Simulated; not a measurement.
# What goes wrong in a band-gap calculation: GaN (P6_3mc)

Aim: a reference run on GaN (P6_3mc), then inputs with one mistake each.

Calculated with an electronic-structure code; DFT, PBE, plane waves, PAW.

The database entry behind the starting cell has ideal inner coordinates that were not refined, so it need not match the best structure at ambient conditions.

## Step 1: The structure

It takes space group P6_3mc (No. 186, hexagonal). Conventional cell: a = 3.190 Å, b = 3.190 Å, c = 5.189 Å, α = 90.00°, β = 90.00°, γ = 120.00°. Nearest to Ga lie 4 N at 1.95 Å. Nearest to N lie 4 Ga at 1.95 Å. Farther neighbours and most contacts between anions are not listed.

As a file:

```cif
data_structure
_symmetry_space_group_name_H-M 'P6_3mc'
_symmetry_Int_Tables_number 186
_cell_length_a 3.1900
_cell_length_b 3.1900
_cell_length_c 5.1890
_cell_angle_alpha 90.000
_cell_angle_beta 90.000
_cell_angle_gamma 120.000
_cell_volume 45.73
loop_
_atom_site_label
_atom_site_type_symbol
_atom_site_symmetry_multiplicity
_atom_site_Wyckoff_symbol
_atom_site_fract_x
_atom_site_fract_y
_atom_site_fract_z
_atom_site_occupancy
Ga1 Ga 2 b 0.66667 0.33333 0.00000 1
N1 N 2 b 0.66667 0.33333 0.37500 1
```

The cell and positions come from the Crystallography Open Database and are kept as given unless a step says otherwise. The default PAW set here is soft_2. Its files were made with PBE.

## Step 2: The sound run: PBE bands

Levels along a band path, at the cheap level, show where the edges lie and whether the meshes to come will hold them.

input.yaml reads:

```yaml
crystal:
  lattice:
    - [3.19, 0.0, 0.0]
    - [-1.595, 2.7626210381, 0.0]
    - [0.0, 0.0, 5.189]
  atoms:
    - { symbol: Ga, position: [0.6666666667, 0.3333333333, 0.0] }
    - { symbol: Ga, position: [0.3333333333, 0.6666666667, 0.5] }
    - { symbol: "N", position: [0.6666666667, 0.3333333333, 0.375] }
    - { symbol: "N", position: [0.3333333333, 0.6666666667, 0.875] }
kpoints:
  mp_grid: { grid: [12, 12, 4] }
  band_path:
    path:
      - [[0.0, 0.0, 0.0], [0.5, 0.0, 0.0], [0.33333333, 0.33333333, 0.0], [0.0, 0.0, 0.0], [0.0, 0.0, 0.5], [0.5, 0.0, 0.5], [0.33333333, 0.33333333, 0.5], [0.0, 0.0, 0.5]]
      - [[0.5, 0.0, 0.5], [0.5, 0.0, 0.0]]
      - [[0.33333333, 0.33333333, 0.5], [0.33333333, 0.33333333, 0.0]]
    npoints: 10
hamiltonian:
  xc: pbe
scf:
  occupations: { method: fermi_dirac, width: 0.02 }
  n_extra_bands: 5
output:
  eigenvalues: true
  write_density: true
  write_potential: true
  elf: true
  volumetric_format: npy
```

Started as:

```console
> dft run input.yaml --threads 3 --pin off --max-ram 92160MiB --backend cuda --events-out ev --progress --plain --runs-dir out --devices 1 --max-vram 13GiB  # rebuilt from the run's record
```

Numbers of over 12 decimals in the logs are rounded to 6 here.

Log:

```text
scf.n_extra_bands = 5 over 18 filled bands (N_el = 36.0): the run solves 23 bands
GPUs: using 1 of 1 available (devices: 1).
Engine: dft, x86_64-unknown-linux-gnu
Pseudopotentials: kind: paw
Pseudopotential: Ga, paw, valence charge 13, recommended cutoff 420 eV (normal), Ga.paw
Pseudopotential: N, paw, valence charge 5, recommended cutoff 420 eV (normal), N.paw
Functional definition: PBE
  parameter kappa = 0.804
  parameter beta = 0.066725
  exchange = pbe_x(kappa = kappa, mu = beta*pi^2/3)
  correlation = pbe_c(beta = beta)
device memory: the entry about to start is reckoned to put 1.6 GiB on a device that reports 76.6 GiB free (of which the cap on the GPU budget leaves the run 13.0 GiB)
GPU FFT provider: cuFFT
GPU libraries: cuBLAS 13.8.2, cuFFT 12.4.0, cuSOLVER 12.3.4
Crystal: 4 atoms, lattice volume = 45.729 Å³
Basis set: ecut = 420 eV, 917 PW (Γ)
Bands: 23, of which v1, the nominal top of the filled ones, is band 18 counted from 1 (17 counted from 0)
Symmetry: 12 space group operations
Space group: P63mc (ITA 186), of the structure as read, at distance tolerance 3.6e-5 Å
k-points: 57 of 576 (time reversal used)
Non-local potential: Ga, projectors of the file, l = 0: 2, l = 1: 2, l = 2: 3, l = 3: 1
Non-local potential: N, projectors of the file, l = 0: 2, l = 1: 2, l = 2: 1
PAW form: soft (Blöchl's): semilocal exchange-correlation on the pseudo side does not see the compensation charge
PAW one-centre angular grid: Ga, 590 points (default); XC on 64 Gauss nodes
PAW one-centre angular grid: N, 110 points (default); XC on 64 Gauss nodes
Initial density: superposition of atomic densities (neutral atoms: chi_scale 0, normalization atom), corrected by the library's trained network
Initial wavefunctions: pseudopotential atomic-orbital guess
GPU buffer pool allocated for 20736 grid points (all kernels)
GPU transforms: local potential and band sums: pruned to the plane-wave sphere, on 24×24×36
Functional: x = pbe(κ = 0.804, μ = 0.219515), c = pbe(β = 0.066725)
SCF iter   1: F=—  HF=-8335.814833 eV  |F-HF|=—  |Δ(HF+E_count)|=         —  Δρ=8.62e-4  dr2=2.09e-4  ethr=1.77e-3  ⟨swp⟩=4.7  Hψ=5394  notcnv=0
preconditioner: auto → Resta (q_TF=auto, 2.622 Å⁻¹)  ε∞=4.7  [insulator: Δε(μ)=1.883 eV  Ē_g=17.199 eV  σ=0.020 eV  W_gap=1.00  n_scr=22 (ndim 8)  ℏωp=32.9 eV  f_vac=0.009  D(μ)=0.00/eV (n_scr^D=0)  ε∞_Penn≈4.7]
SCF iter   2: F=—  HF=-8335.815407 eV  |F-HF|=—  |Δ(HF+E_count)|=   5.75e-4  Δρ=3.98e-4  dr2=2.57e-5  ethr=5.79e-7  ⟨swp⟩=2.0  Hψ=2877  notcnv=0  defer=6
SCF iter   3: F=—  HF=-8335.815617 eV  |F-HF|=—  |Δ(HF+E_count)|=   2.10e-4  Δρ=1.98e-4  dr2=7.55e-6  ethr=7.15e-8  ⟨swp⟩=2.0  Hψ=2146  notcnv=0  defer=7
SCF iter   4: F=—  HF=-8335.815651 eV  |F-HF|=—  |Δ(HF+E_count)|=   3.35e-5  Δρ=5.54e-5  dr2=9.76e-7  ethr=2.10e-8  ⟨swp⟩=2.0  Hψ=2257  notcnv=0  defer=7
iter 5 did not close the SCF: its close was put off for the readings that it lacked (scf_convergence_deferred on its scf_iter line)
SCF iter   5: F=-8335.815653 eV  HF=-8335.815653 eV  |F-HF|=2.40e-7  |Δ(HF+E_count)|=   2.57e-6  Δρ=1.89e-5  dr2=9.32e-8  ethr=2.71e-9  ⟨swp⟩=2.0  Hψ=2278  notcnv=0  defer=7
SCF iter   6: F=-8335.815653 eV  HF=-8335.815653 eV  |F-HF|=4.25e-9  |Δ(HF+E_count)|=   2.59e-7  Δρ=3.15e-6  dr2=4.01e-9  ethr=2.59e-10  ⟨swp⟩=3.5  Hψ=4904  notcnv=0
SCF 1 converged in 6 iterations: F = -8335.815653 eV  dr2 = 4.01e-9
[...]
device memory: the entry about to start is reckoned to put 1.8 GiB on a device that reports 72.3 GiB free (of which the cap on the GPU budget leaves the run 13.0 GiB)
NSCF: frozen V_eff on 93 k-points, pencils in batches of 32, up to order 104
SCF converged after 6 iterations
Free energy (F): -8335.815653 eV
Harris-Foulkes:  -8335.815653 eV  (|F-HF|=4.25e-9)
Internal energy: -8335.815653 eV  (E = F + TS)
E sigma→0 (E₀):  -8335.815653 eV
Fermi energy:    10.642687 eV
--- Per-component energies (eV) ---
  E_band       = -10.571375
  E_kinetic    = 494.495963
  E_local      = -3905.719153  (includes V_loc(G=0)·N_el)
  E_nonlocal   = 948.829425
  E_hartree    = 1797.550609
  E_xc         = -257.649128
  E_vxc        = -268.353670  (∫ρ·V_xc dr)
  E_paw        = -4240.814950  (= ΣΔE_a)
  E_vpaw       = -874.925938  (= ΣTr[D̂ρ^β])
  E_aug_tail   = 0.000128  (compensation charges beyond the density's cutoff)
  E_ewald      = -3172.508547
  E_smearing   = -0.000000  (= −TS)
  E_closure    = 0.000000  (closes the sum)
  Σ components = -8335.815653   (vs F -8335.815653, Δ=0.00e0)
--- Band table (eV; the first three rows and the last of 57) ---
  k-point 0: bands = [... 14 lower, 8.6450, 9.6255, 9.6893, 9.6893, 11.5790, 13.9333, 18.8698, 19.5672, ... 1 higher]
  k-point 1: bands = [... 14 lower, 8.7916, 8.7916, 9.5298, 9.5298, 12.7765, 14.0368, 18.4838, 19.2478, ... 1 higher]
  k-point 2: bands = [... 14 lower, 9.1543, 9.1543, 9.1543, 9.1543, 13.9149, 13.9149, 18.1697, 18.1697, ... 1 higher]
  k-point 56: bands = [... 14 lower, 5.5172, 5.5172, 8.1971, 8.1971, 16.1055, 16.1055, 16.9860, 16.9860, ... 1 higher]
```

Elapsed: 5.8 s, on 1 × NVIDIA H100 80GB HBM3 (shared by 6 runs) with 3 threads of AMD EPYC 7R13 (Zen 3), shared host; peak memory 0.9 GiB.

Reading the cycles: dr2 is the Hartree energy of the density residual (eV), the measure of convergence; HF is the Harris–Foulkes estimate of the energy, which meets the free energy F at convergence.

This step gave:

| Item | Value |
| --- | --- |
| filled bands | 18 |
| gap | 1.890 eV |
| valence top at | Γ |
| conduction bottom at | Γ |
| least direct gap | 1.890 eV |

The gap is direct, at Γ.

## Step 3: Faulty input 1

input.yaml, the sections that differ from step 2:

```yaml
kpoints:
  mp_grid: { grid: [1, 1, 1] }
output:
  eigenvalues: true
# crystal, hamiltonian, scf: as in step 2
```

Log:

```text
[...]
GPUs: using 1 of 1 available (devices: 1).
[...]
GPU FFT provider: cuFFT
GPU libraries: cuBLAS 13.8.2, cuFFT 12.4.0, cuSOLVER 12.3.4
Crystal: 4 atoms, lattice volume = 45.729 Å³
Basis set: ecut = 420 eV, 917 PW (Γ)
Bands: 23, of which v1, the nominal top of the filled ones, is band 18 counted from 1 (17 counted from 0)
[... 1 set-up line left out ...]
[...]
k-points: 1
[...]
GPU buffer pool allocated for 20736 grid points (all kernels)
[...]
SCF iter   1: F=—  HF=-8320.701974 eV  |F-HF|=—  |Δ(HF+E_count)|=         —  Δρ=1.17e-1  dr2=5.67e0  ethr=1.77e-3  ⟨swp⟩=5.0  Hψ=96  notcnv=0
[...]
SCF iter   9: F=-8318.963327 eV  HF=-8318.963327 eV  |F-HF|=3.42e-8  |Δ(HF+E_count)|=   5.36e-7  Δρ=8.28e-6  dr2=3.45e-8  ethr=2.78e-10  ⟨swp⟩=9.0  Hψ=84  notcnv=0
SCF 1 converged in 9 iterations: F = -8318.963327 eV  dr2 = 3.45e-8
[...]
SCF converged after 9 iterations
Free energy (F): -8318.963327 eV
[...]
Internal energy: -8318.963327 eV  (E = F + TS)
E sigma→0 (E₀):  -8318.963327 eV
Fermi energy:    12.098612 eV
[...]
--- Band table (eV) ---
  k-point 0: bands = [... 14 lower, 10.2621, 11.3135, 11.5367, 11.5367, 12.6467, 14.5527, 19.6965, 19.6965, ... 1 higher]
```

Wall time 7.4 s (1 × NVIDIA H100 80GB HBM3 (shared by 6 runs) with 3 threads); peak memory 0.84 GiB.

It printed:

- Fermi energy: 12.10 eV
- gap: 1.110 eV
- least direct gap: 1.110 eV

What is wrong here?

The run ended normally, though the input holds a fault or crude settings.

The fault: gap read at the zone centre alone. One k point gives a poor density, and only the levels at Γ. The gap by band count reads 1.11 eV against 1.89 eV.

## Step 4: Faulty input 2

input.yaml, as its differences from that of step 3:

```diff
@@ -11,3 +11,3 @@
 kpoints:
-  mp_grid: { grid: [1, 1, 1] }
+  mp_grid: { grid: [3, 3, 3] }
 hamiltonian:
```

Log:

```text
[...]
GPUs: using 1 of 1 available (devices: 1).
[...]
GPU FFT provider: cuFFT
GPU libraries: cuBLAS 13.8.2, cuFFT 12.4.0, cuSOLVER 12.3.4
Crystal: 4 atoms, lattice volume = 45.729 Å³
Basis set: ecut = 420 eV, 917 PW (Γ)
Bands: 23, of which v1, the nominal top of the filled ones, is band 18 counted from 1 (17 counted from 0)
[... 1 set-up line left out ...]
[...]
k-points: 6 of 27 (time reversal used)
[...]
GPU buffer pool allocated for 20736 grid points (all kernels)
[...]
SCF iter   1: F=—  HF=-8335.517684 eV  |F-HF|=—  |Δ(HF+E_count)|=         —  Δρ=5.70e-3  dr2=1.27e-2  ethr=1.77e-3  ⟨swp⟩=5.2  Hψ=561  notcnv=0
[...]
SCF iter   7: F=-8335.515629 eV  HF=-8335.515629 eV  |F-HF|=4.59e-9  |Δ(HF+E_count)|=   2.32e-7  Δρ=3.72e-6  dr2=6.38e-9  ethr=2.78e-10  ⟨swp⟩=5.3  Hψ=416  notcnv=0
SCF 1 converged in 7 iterations: F = -8335.515629 eV  dr2 = 6.38e-9
[...]
SCF converged after 7 iterations
Free energy (F): -8335.515629 eV
[...]
Internal energy: -8335.515629 eV  (E = F + TS)
E sigma→0 (E₀):  -8335.515629 eV
Fermi energy:    10.713777 eV
[...]
--- Band table (eV; the first three rows and the last of 6) ---
  k-point 0: bands = [... 14 lower, 8.7264, 9.7068, 9.7801, 9.7801, 11.6334, 13.9608, 18.9419, 19.5746, ... 1 higher]
  k-point 1: bands = [... 14 lower, 8.9800, 8.9800, 9.5064, 9.5064, 13.3172, 14.1074, 18.3435, 18.7609, ... 1 higher]
  k-point 2: bands = [... 14 lower, 5.8556, 7.3805, 8.4682, 9.0384, 14.5933, 15.4389, 16.4311, 18.1644, ... 1 higher]
  k-point 5: bands = [... 14 lower, 4.9926, 6.2422, 7.9128, 7.9128, 16.0748, 16.5298, 16.5298, 17.7257, ... 1 higher]
```

Wall time 5.7 s (1 × NVIDIA H100 80GB HBM3 (shared by 6 runs) with 3 threads); peak memory 0.89 GiB; 2.3 s of CPU time.

It printed:

```
Fermi energy     : 10.71 eV
gap              : 1.853 eV
least direct gap : 1.853 eV
```

Question: What is the fault?

The run ended normally, though the input holds a fault or crude settings.

The fault: gap read off a coarse mesh, no band path. The gap is then the least over a few points, which may miss the edges; the density is rough too. The gap by band count reads 1.85 eV against 1.89 eV.

## Step 5: Faulty input 3

input.yaml, as its differences from that of step 4:

```diff
@@ -11,7 +11,7 @@
 kpoints:
-  mp_grid: { grid: [3, 3, 3] }
+  mp_grid: { grid: [12, 12, 4] }
 hamiltonian:
-  xc: pbe
+  xc: hse
 scf:
-  occupations: { method: fermi_dirac, width: 0.02 }
+  occupations: { method: fixed }
   n_extra_bands: 5
```

Log:

```text
Error: YAML parse error: error: line 14 column 7: hamiltonian.xc: unknown variant `hse`, expected one of `lda`, `lda-pw`, `pw92`, `pbe`, `pbesol`, `rpbe`, `revpbe`, `blyp`, `pbe0`, `revpbe0`, `b3lyp`, `b3lyp5`, `hse06`, `wpbeh`, `hiss`, `lc_wpbe`, `cam_b3lyp`, `hf`, `r2scan`, `r2scanh`, `r2scan0`, `r2scan50`
  --> <input>:14:7
   |
12 |   mp_grid: { grid: [12, 12, 4] }
13 | hamiltonian:
14 |   xc: hse
   |       ^ hamiltonian.xc: unknown variant `hse`, expected one of `lda`, `lda-pw`, `pw92`, `pbe`, `pbesol`, `rpbe`, `revpbe`, `blyp`, `pbe0`, `revpbe0`, `b3lyp`, `b3lyp5`, `hse06`, `wpbeh`, `hiss`, `lc_wpbe`, `cam_b3lyp`, `hf`, `r2scan`, `r2scanh`, `r2scan0`, `r2scan50`
15 | scf:
16 |   occupations: { method: fixed }
   |
```

Wall time 0.04 s (3 threads); peak memory 0.026 GiB.

What is the fault?

The run ended with an error.

The program's message: “Error: YAML parse error: error: line 14 column 7: hamiltonian.xc: unknown variant `hse`, expected one of `lda`, `lda-pw`, `pw92`, `pbe`, `pbesol`, `rpbe`, `revpbe`, `blyp`, `pbe0`, `revpbe0`, `b3lyp`, …”

The fault: a key or word of another program. The word belongs to another program; here the wavefunction cutoff is basis.ecutwfc, the mesh kpoints.mp_grid and the screened hybrid hse06.

## Step 6: Faulty input 4

input.yaml, the sections that differ from step 5:

```yaml
kpoints:
  mp_grid: { grid: [12, 12, 4] }
  band_path:
    path:
      - [0.0, 0.0, 0.0]
      - [0.5, 0.0, 0.0]
      - [0.33333333, 0.33333333, 0.0]
      - [0.0, 0.0, 0.5]
      - [0.5, 0.0, 0.5]
      - [0.33333333, 0.33333333, 0.5]
    npoints: 1
hamiltonian:
  xc: pbe
scf:
  occupations: { method: fermi_dirac, width: 0.05 }
  n_extra_bands: 5
  max_iter: 60
total_charge: -1
# crystal, output: as in step 5
```

Log:

```text
[...]
GPUs: using 1 of 1 available (devices: 1).
[...]
GPU FFT provider: cuFFT
GPU libraries: cuBLAS 13.8.2, cuFFT 12.4.0, cuSOLVER 12.3.4
Crystal: 4 atoms, lattice volume = 45.729 Å³
Basis set: ecut = 420 eV, 917 PW (Γ)
Bands: 24, of which v1, the nominal top of the filled ones, is band 19 counted from 1 (18 counted from 0)
[... 1 set-up line left out ...]
[...]
k-points: 57 of 576 (time reversal used)
[...]
GPU buffer pool allocated for 20736 grid points (all kernels)
[...]
SCF iter   1: F=—  HF=-8324.114913 eV  |F-HF|=—  |Δ(HF+E_count)|=         —  Δρ=1.41e-1  dr2=4.98e0  ethr=1.77e-3  ⟨swp⟩=4.8  Hψ=5476  notcnv=0
[...]
SCF iter  10: F=-8321.993783 eV  HF=-8321.993783 eV  |F-HF|=6.86e-10  |Δ(HF+E_count)|=   2.59e-8  Δρ=1.79e-6  dr2=1.21e-9  ethr=2.70e-10  ⟨swp⟩=2.8  Hψ=3430  notcnv=0
SCF 1 converged in 10 iterations: F = -8321.993783 eV  dr2 = 1.21e-9
[...]
NSCF: frozen V_eff on 6 k-points
SCF converged after 10 iterations
Free energy (F): -8321.993783 eV
[...]
Internal energy: -8321.983680 eV  (E = F + TS)
E sigma→0 (E₀):  -8321.988732 eV
Entropy (-TS):   -0.010103 eV (-2.526 meV/atom)
Fermi energy:    14.154479 eV
[...]
--- Band table (eV; the first three rows and the last of 57) ---
  k-point 0: bands = [... 15 lower, 9.6061, 9.6664, 9.6664, 11.2755, 13.6304, 18.5852, 19.2427, 19.2427, ... 1 higher]
  k-point 1: bands = [... 15 lower, 8.7406, 9.5017, 9.5017, 12.5355, 13.7387, 18.1943, 18.9091, 19.3281, ... 1 higher]
  k-point 2: bands = [... 15 lower, 9.1142, 9.1142, 9.1142, 13.6481, 13.6481, 17.8522, 17.8522, 19.7656, ... 1 higher]
  k-point 56: bands = [... 15 lower, 5.2959, 8.1353, 8.1353, 15.8020, 15.8020, 16.5722, 16.5722, 18.5468, ... 1 higher]
```

It took 6.9 s on 1 × NVIDIA H100 80GB HBM3 (shared by 6 runs) with 3 threads; peak memory 0.9 GiB.

It printed:

| Quantity | Value |
| --- | --- |
| Fermi energy | 14.15 eV |

What is wrong here?

The run ended normally, though the input holds a fault or crude settings.

The fault: a charged cell. The added or removed charge fills or empties states, and the cell is no longer the neutral crystal; it is another system.

## Step 7: What came out

```json
{"sound run": "gap 1.89 eV", "gap read at the zone centre alone": "converged, gap 1.11 eV", "gap read off a coarse mesh, no band path": "converged, gap 1.85 eV", "a key or word of another program": "refused", "a charged cell": "converged"}
```

**Reading.** 2 of the 4 faulty inputs ran to the end and printed a gap: a normal exit is no proof of a sound input, and warnings, forces and pressure in the log are worth a look.

[Paths, hosts, dates, memory and timing lines, banners, echoed tables and standing remarks are left out of the program output.]

[Logs are printed without paths, hosts, clocks, repeated set-up lines and the standing remarks that a program may print on its own settings, such as how far it seeks lower states.]

[Runs of the session that timed out or met a known fault of the program may be left out.]

[Cells called generated may have been cut or substituted from an entry of the Crystallography Open Database or the Materials Project.]

[Hosts, paths, dates, database ids (printed as entryN), source tags and the programs' standing remarks are cut or masked in the printed files.]
